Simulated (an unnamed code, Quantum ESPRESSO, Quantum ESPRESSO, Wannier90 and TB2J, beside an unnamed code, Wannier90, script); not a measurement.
# Co3W: exchange couplings from Wannier functions

Aim: the exchange couplings of Co3W from a Wannier model by TB2J, checked against a sum over the plane-wave states themselves.

Calculated with Quantum ESPRESSO, Wannier90 and TB2J, beside the unnamed code; PBE, plane waves, collinear spins.

### 1. The starting structure

Symmetry: Pm-3m, No. 221, cubic system. Conventional cell: a = 3.567 Å, b = 3.567 Å, c = 3.567 Å, α = 90.00°, β = 90.00°, γ = 90.00°. Nearest to Co lie 8 Co at 2.52 Å and 4 W at 2.52 Å. Nearest to W lie 12 Co at 2.52 Å. Farther neighbours are not listed.

The cell is taken from the Materials Project. The cell comes from a database of computed structures and need not be a phase that has been made.

### 2. Collinear state

Isotropic couplings come from the two spin channels of a collinear state, so this run has no spin–orbit coupling. It also sets the energy scale for the windows.

Starting order: parallel moments.

The input, scf.in:

```
&control
  calculation = 'scf', prefix = 'w', outdir = './tmp', pseudo_dir = './pseudo'
/
&system
  ibrav = 0, nat = 4, ntyp = 2
  ecutwfc = 82
  occupations = 'smearing', smearing = 'fd', degauss = 0.003675
  nbnd = 55
  nspin = 2
  starting_magnetization(1) = 0.176
/
&electrons
  conv_thr = 1e-09, mixing_beta = 0.4, mixing_mode = 'plain', electron_maxstep = 100
/
CELL_PARAMETERS angstrom
 3.56687301 0.00000000 0.00000000
 0.00000000 3.56687301 0.00000000
 0.00000000 0.00000000 3.56687301
ATOMIC_SPECIES
 Co 1.0 Co.upf
 W 1.0 W.upf
ATOMIC_POSITIONS crystal
 Co 0.50000000 0.50000000 0.00000000
 Co 0.50000000 0.00000000 0.50000000
 Co 0.00000000 0.50000000 0.50000000
 W 0.00000000 0.00000000 0.00000000
K_POINTS automatic
 6 6 6 0 0 0
```

The run is started by

```
OMP_NUM_THREADS=1 mpirun -n 2 pw.x -nk 2 -in scf.in > scf.out
```

The log of the run:

```text
[excerpt: banner, timings and solver notes left out]
Program PWSCF v.7.5 starts
     bravais-lattice index     =            0
     lattice parameter (alat)  =       6.7404  a.u.
     unit-cell volume          =     306.2383 (a.u.)^3
     number of atoms/cell      =            4
     number of atomic types    =            2
     number of electrons       =        65.00
     number of Kohn-Sham states=           55
     kinetic-energy cutoff     =      82.0000  Ry
     charge density cutoff     =     328.0000  Ry
     scf convergence threshold =      1.0E-09
     mixing beta               =       0.4000
     number of iterations used =            8  plain     mixing
     Exchange-correlation= PBE
                           (   1   4   3   4   0   0   0)
     celldm(1)=   6.740413  celldm(2)=   0.000000  celldm(3)=   0.000000
     celldm(4)=   0.000000  celldm(5)=   0.000000  celldm(6)=   0.000000
     crystal axes: (cart. coord. in units of alat)
               a(1) = (   1.000000   0.000000   0.000000 )
               a(2) = (   0.000000   1.000000   0.000000 )
               a(3) = (   0.000000   0.000000   1.000000 )
     reciprocal axes: (cart. coord. in units 2 pi/alat)
               b(1) = (  1.000000  0.000000  0.000000 )
               b(2) = (  0.000000  1.000000  0.000000 )
               b(3) = (  0.000000  0.000000  1.000000 )
     PseudoPot. # 1 for Co read from file:
     ./pseudo/Co.upf
     Pseudo is Norm-conserving + core correction, Zval = 17.0
     Generated using ONCVPSP code by D. R. Hamann
     PseudoPot. # 2 for W  read from file:
     ./pseudo/W.upf
     Pseudo is Norm-conserving + core correction, Zval = 14.0
     Generated using ONCVPSP code by D. R. Hamann
     atomic species   valence    mass     pseudopotential
     Co               17.00     1.00000     Co( 1.00)
     W                14.00     1.00000     W ( 1.00)
     Starting magnetic structure
     atomic species   magnetization
     Co              0.176
     W               0.000
     48 Sym. Ops., with inversion, found
   Cartesian axes
     site n.     atom                  positions (alat units)
         1        Co     tau(   1) = (   0.5000000   0.5000000   0.0000000  )
         2        Co     tau(   2) = (   0.5000000   0.0000000   0.5000000  )
         3        Co     tau(   3) = (   0.0000000   0.5000000   0.5000000  )
[... cut ...]
    20.0879  20.1603  20.2025  20.2335  20.3696  20.4399  20.4641  20.5011
    22.1064  22.7639  22.9999  23.3709  23.4167  24.4557  25.4862  26.4705
    30.1956  31.4409  32.8963  33.0057  39.1526  39.5117  39.8362  40.8557
    41.1483  42.3497  43.4620  43.6293  44.7535  45.2600  47.7087
          k = 0.3333-0.5000-0.5000 (  3844 PWs)   bands (ev):
   -73.0645 -73.0645 -73.0645 -52.6304 -36.4818 -36.4709 -36.4709 -36.3767
   -36.3203 -36.3203 -36.3090 -36.1578 -36.1433 -16.8852 -16.8852 -16.8718
    16.2459  16.4263  16.4263  17.0611  19.6344  19.7999  19.7999  19.9497
    20.0369  20.0792  20.1988  20.1988  20.4905  20.8285  20.9102  20.9102
    22.0139  22.9414  22.9414  23.4825  23.4825  24.1999  24.6984  25.4904
    30.3668  31.9225  32.0770  32.0770  39.7206  39.7206  40.5800  40.8257
    41.8545  41.8545  43.5264  43.6013  44.5561  47.6851  47.9182
          k =-0.5000-0.5000-0.5000 (  3840 PWs)   bands (ev):
   -73.0645 -73.0645 -73.0645 -52.6298 -36.4830 -36.4830 -36.4830 -36.3912
   -36.3090 -36.3090 -36.3090 -36.1434 -36.1434 -16.8810 -16.8810 -16.8810
    16.1474  16.1474  16.1474  16.9899  19.8842  19.8842  19.9150  19.9150
    19.9150  20.0862  20.0862  20.0862  21.2665  21.9718  21.9718  21.9718
    22.1598  22.1598  22.1598  23.5808  23.5808  23.5808  24.5534  24.5534
    29.2995  31.8267  31.8267  31.8267  39.8839  39.8839  39.8839  40.9960
    42.7599  42.7599  42.7599  45.5401  45.5401  47.0077  47.0077
     the Fermi energy is    21.8586 ev
!    total energy              =   -1069.92996518 Ry
     estimated scf accuracy    <          3.2E-10 Ry
     smearing contrib. (-TS)   =      -0.00186248 Ry
     internal energy E=F+TS    =   -1069.92810270 Ry
     The total energy is F=E-TS. E is the sum of the following terms:
     one-electron contribution =    -395.23709291 Ry
     hartree contribution      =     247.43426193 Ry
     xc contribution           =    -201.40085557 Ry
     ewald contribution        =    -720.72441614 Ry
     total magnetization       =     0.65 Bohr mag/cell
     absolute magnetization    =     1.00 Bohr mag/cell
     convergence has been achieved in  16 iterations
     XML data file, charge density, pseudopotentials, collected wavefunctions
     Called by init_run:
     Called by electrons:
     Called by c_bands:
     Called by *egterg:
     Called by h_psi:
                                        0.00s GPU  (    1000 calls)
     General routines
     Parallel routines
=------------------------------------------------------------------------------=
   JOB DONE.
=------------------------------------------------------------------------------=
=------------------------------------------------------------------------------=
   JOB DONE.
=------------------------------------------------------------------------------=
```

Elapsed: 78 s, on 2 MPI ranks of Arm Neoverse V2, shared host.

Numbers from this step:

* Fermi energy: 21.86 eV
* magnetization: 0.65 μB
* absolute magnetization: 1 μB

Spin moment in the sphere by atom:

| atom | spin moment in the sphere (μB) |
| --- | --- |
| Co1 | 0.273 |
| Co2 | 0.273 |
| Co3 | 0.273 |
| W4 | -0.080 |

The largest moment ends at 0.27 μB, far under the largest typed one.

### 3. Non-self-consistent run

This interface needs every point of a uniform mesh, without symmetry, and many empty states for the outer window.

The input, nscf.in:

```
&control
  calculation = 'nscf', prefix = 'w', outdir = './tmp', pseudo_dir = './pseudo', verbosity = 'low'
/
&system
  ibrav = 0, nat = 4, ntyp = 2
  ecutwfc = 82
  occupations = 'smearing', smearing = 'fd', degauss = 0.003675
  nbnd = 90
  nspin = 2
  starting_magnetization(1) = 0.176
  nosym = .true., noinv = .true.
/
&electrons
  conv_thr = 1e-09, mixing_beta = 0.4, mixing_mode = 'plain', electron_maxstep = 100, diago_full_acc = .true.
/
CELL_PARAMETERS angstrom
 3.56687301 0.00000000 0.00000000
 0.00000000 3.56687301 0.00000000
 0.00000000 0.00000000 3.56687301
ATOMIC_SPECIES
 Co 1.0 Co.upf
 W 1.0 W.upf
ATOMIC_POSITIONS crystal
 Co 0.50000000 0.50000000 0.00000000
 Co 0.50000000 0.00000000 0.50000000
 Co 0.00000000 0.50000000 0.50000000
 W 0.00000000 0.00000000 0.00000000
K_POINTS crystal
64
 0.0000000000 0.0000000000 0.0000000000 0.01562500
 0.0000000000 0.0000000000 0.2500000000 0.01562500
 0.0000000000 0.0000000000 0.5000000000 0.01562500
 ... (the rest of the uniform mesh)
```

The run is started by

```
OMP_NUM_THREADS=1 mpirun -n 2 pw.x -nk 2 -in nscf.in > nscf.out
```

The log of the run:

```text
[excerpt: banner, timings and solver notes left out]
[banner, memory and clock lines left out]
     bravais-lattice index     =            0
     lattice parameter (alat)  =       6.7404  a.u.
     unit-cell volume          =     306.2383 (a.u.)^3
     number of atoms/cell      =            4
     number of atomic types    =            2
     number of electrons       =        65.00
     number of Kohn-Sham states=           90
     kinetic-energy cutoff     =      82.0000  Ry
     charge density cutoff     =     328.0000  Ry
[...]
new r_m :   0.2917 (alat units)  1.9661 (a.u.) for type    2
     The potential is recalculated from file :
     ./tmp/w.save/charge-density
     Starting wfcs are   40 randomized atomic wfcs +   50 random wfcs
     Band Structure Calculation
     End of band structure calculation
     Number of k-points >= 100: set verbosity='high' to print the bands.
     the Fermi energy is    21.8786 ev
     (compare with:    21.8586 eV, computed in scf)
     XML data file, pseudopotentials, collected wavefunctions
                                        0.00s GPU  (    2527 calls)
                                        0.00s GPU  (    2527 calls)
```

Elapsed: 4.8 min, on 2 MPI ranks.

### 4. The interface to Wannier90, spin up

Overlaps and projections are written for Wannier90; the same call with spin_component = 'down' serves the other channel.

The input, pw2wan.in:

```
&inputpp
  outdir = './tmp', prefix = 'w', seedname = 'w_up'
  write_mmn = .true., write_amn = .true., spin_component = 'up'
/
```

The run is started by

```
OMP_NUM_THREADS=1 mpirun -n 2 pw2wannier90.x -in pw2wan.in > pw2wannier90_up.out
```

The log of the run:

```text
[excerpt: banner, timings and solver notes left out]
[banner, memory and clock lines left out]
     Reading nscf_save data
     ./tmp/w.save/
     IMPORTANT: XC functional enforced from input :
     Exchange-correlation= PBE
                           (   1   4   3   4   0   0   0)
     Any further DFT definition will be discarded
     Please, verify this is what you really want
     Reading collected, re-writing distributed wavefunctions
      Spin CASE ( up )
  Wannier mode is: standalone
  -----------------
  *** Reading nnkp
  -----------------
[...]
[... cut ...]
    0.000000    0.000000    0.000000  2  4  1    1.000000
    0.000000    0.000000    0.000000  2  5  1    1.000000
  Reading data about k-point neighbours
  All neighbours are found
  Opening pp-files
  *** Compute  A projections
  Number of local k points =      128
  AMN calculated
  ---------------
  *** Compute  M
  ---------------
  Number of local k points =      128
  MMN calculated
  *** Orbital terms are not computed
  *** SHC terms are not computed
  ----------------
  *** Write bands
  ----------------
  *** Plot info is not printed
  *** Parity info is not printed
  ------------
  *** Stop pp
  ------------
     Internal routines:
     Internal routines:
```

Elapsed: 46 s, on 2 MPI ranks; 92 s of CPU time.

### 5. Wannier90, spin up

Wannier90 first disentangles the subspace, then fixes the gauge.

The input, w_up.win:

```
num_wann = 36
num_bands = 74
exclude_bands = 1-16
dis_win_max = 74.91
dis_froz_max = 24.86
dis_num_iter = 200
dis_conv_tol = 1e-7
dis_mix_ratio = 0.8
num_iter = 100
conv_tol = 1e-6
conv_window = 4
num_print_cycles = 50
guiding_centres = true
write_hr = true
write_xyz = true
begin projections
f=0.500000,0.500000,0.000000:s;p;d
f=0.500000,0.000000,0.500000:s;p;d
f=0.000000,0.500000,0.500000:s;p;d
f=0.000000,0.000000,0.000000:s;p;d
end projections
begin unit_cell_cart
ang
 3.56687301 0.00000000 0.00000000
 0.00000000 3.56687301 0.00000000
 0.00000000 0.00000000 3.56687301
end unit_cell_cart
begin atoms_frac
Co 0.50000000 0.50000000 0.00000000
Co 0.50000000 0.00000000 0.50000000
Co 0.00000000 0.50000000 0.50000000
W 0.00000000 0.00000000 0.00000000
end atoms_frac
mp_grid = 4 4 4
begin kpoints
 0.0000000000 0.0000000000 0.0000000000
 0.0000000000 0.0000000000 0.2500000000
 0.0000000000 0.0000000000 0.5000000000
 ... (the rest of the uniform mesh)
end kpoints
```

The run is started by

```
OMP_NUM_THREADS=1 mpirun -n 2 wannier90.x w_up > wannier90_up.out
```

The log of the run:

```text
[excerpt: banners, tables of k-points and intermediate centres left out]
                                    SYSTEM
                                    ------
                              Lattice Vectors (Ang)
                    a_1     3.566873   0.000000   0.000000
                    a_2     0.000000   3.566873   0.000000
                    a_3     0.000000   0.000000   3.566873
                   Unit Cell Volume:      45.37984  (Ang^3)
                        Reciprocal-Space Vectors (Ang^-1)
                    b_1     1.761539   0.000000   0.000000
[...]
 All done: wannier90 exiting
```

Numbers from this step:

```
gauge-invariant spread : 21.52 Å²
diagonal spread        : 0.002678 Å²
off-diagonal spread    : 6.110 Å²
total spread           : 27.63 Å²
```

Interpolated by postw90 (geninterp) along a path through the zone, the model misses the run's bands near the Fermi energy by 10 meV r.m.s. (65 meV at most).

### 6. Subspace and localisation, spin down

w_dn.win is the same file as w_up.win; the overlaps are those of the other spin channel.

The run is started by

```
OMP_NUM_THREADS=1 mpirun -n 2 wannier90.x w_dn > wannier90_dn.out
```

The log of the run:

```text
[excerpt: banners, tables of k-points and intermediate centres left out]
                                    SYSTEM
                                    ------
                              Lattice Vectors (Ang)
                    a_1     3.566873   0.000000   0.000000
                    a_2     0.000000   3.566873   0.000000
                    a_3     0.000000   0.000000   3.566873
                   Unit Cell Volume:      45.37984  (Ang^3)
                        Reciprocal-Space Vectors (Ang^-1)
                    b_1     1.761539   0.000000   0.000000
[...]
 All done: wannier90 exiting
```

Read from the output:

- gauge-invariant spread: 21.58 Å²
- diagonal spread: 0.001630 Å²
- off-diagonal spread: 6.982 Å²
- total spread: 28.57 Å²

Interpolated by postw90 (geninterp) along a path through the zone, the model misses the run's bands near the Fermi energy by 8.9 meV r.m.s. (49 meV at most).

[end of part 1 of 2]

[Logs and program files are shortened in this print: banners, set-up blocks, solver, clock and traceback lines can be left out without a mark of their own.]

[Logs are printed without paths, hosts, clocks, repeated set-up lines and the standing remarks that a program may print on its own settings, such as how far it seeks lower states.]

[Hosts, paths, dates, database ids (printed as entryN), source tags and the programs' standing remarks are cut or masked in the printed files.]

[Where a cell is said to come from a database of computed structures, the database is the Materials Project.]

[Lattice constants of own cells that a recipe calls measured were typed without a cited source.]
